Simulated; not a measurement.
Computed results, one entry a study.

**TiFe (Pm-3m): phonons and vibrational spectra**

The structure is cubic, space group Pm-3m (No. 221). Conventional cell: a = 2.916 Å, b = 2.916 Å, c = 2.916 Å, α = 90.00°, β = 90.00°, γ = 90.00°. Nearest to Ti lie 8 Fe at 2.53 Å. Nearest to Fe lie 8 Ti at 2.53 Å. Farther neighbours are not listed.

| Quantity | Value |
| --- | --- |
| method | DFT PBEsol, scalar-relativistic, plane waves, PAW; PAW set soft_1 |
| program | unnamed code |
| settings of one run | cutoff 420 eV, 16×16×16 k-mesh, 4×4×4 q-mesh, Methfessel-Paxton occupations, smearing width 0.2 eV, PAW set soft 1 |
| cost | 2 runs, 13 min in all on 4 threads of Arm Neoverse N1, shared host (the runs of this entry) |
| notes | This run has no spin polarisation, although Fe can carry a moment. With no gap, or one that is small against the smearing, the frequencies hang on the k mesh and the smearing, most of all near Kohn anomalies. The phonon runs are without spin polarisation, although Fe often carries a moment. The PAW files were made for PBE and serve the other functionals too. These are harmonic frequencies at zero temperature: anharmonic shifts, linewidths and thermal expansion are left out. |
| space group (within 0.01 Å) | Pm-3m |
| volume per atom | 12.4 Å³ |
| electronic character | no gap on this mesh |
| highest optical mode at the zone centre (no LO-TO term) | 251 cm⁻¹ |
| lowest optical zone-centre mode | 251 cm⁻¹ |
| lowest mode on the q mesh (acoustic modes at Γ apart) | 96.2 cm⁻¹ |
| highest frequency on the path or at a solved wavevector | 393 cm⁻¹ |
| zero-point energy per atom | 44.7 meV |
| heat capacity at 300 K | 22.2 J/(mol atoms K) |
| vibrational entropy at 300 K | 23.7 J/(mol atoms K) |
| Debye temperature (second moment) | 460 K |
| imaginary modes on the 4×4×4 q mesh | none |

The structure is a minimum as far as tested: no mode is imaginary at the 10 irreducible wavevectors of the 4×4×4 mesh, and the softest away from the acoustic zeros lies at 96 cm⁻¹. The optical modes at Γ form one degenerate level at 251 cm⁻¹.

[Hosts, paths, dates, database ids (printed as entryN), source tags and the programs' standing remarks are cut or masked in the printed files.]
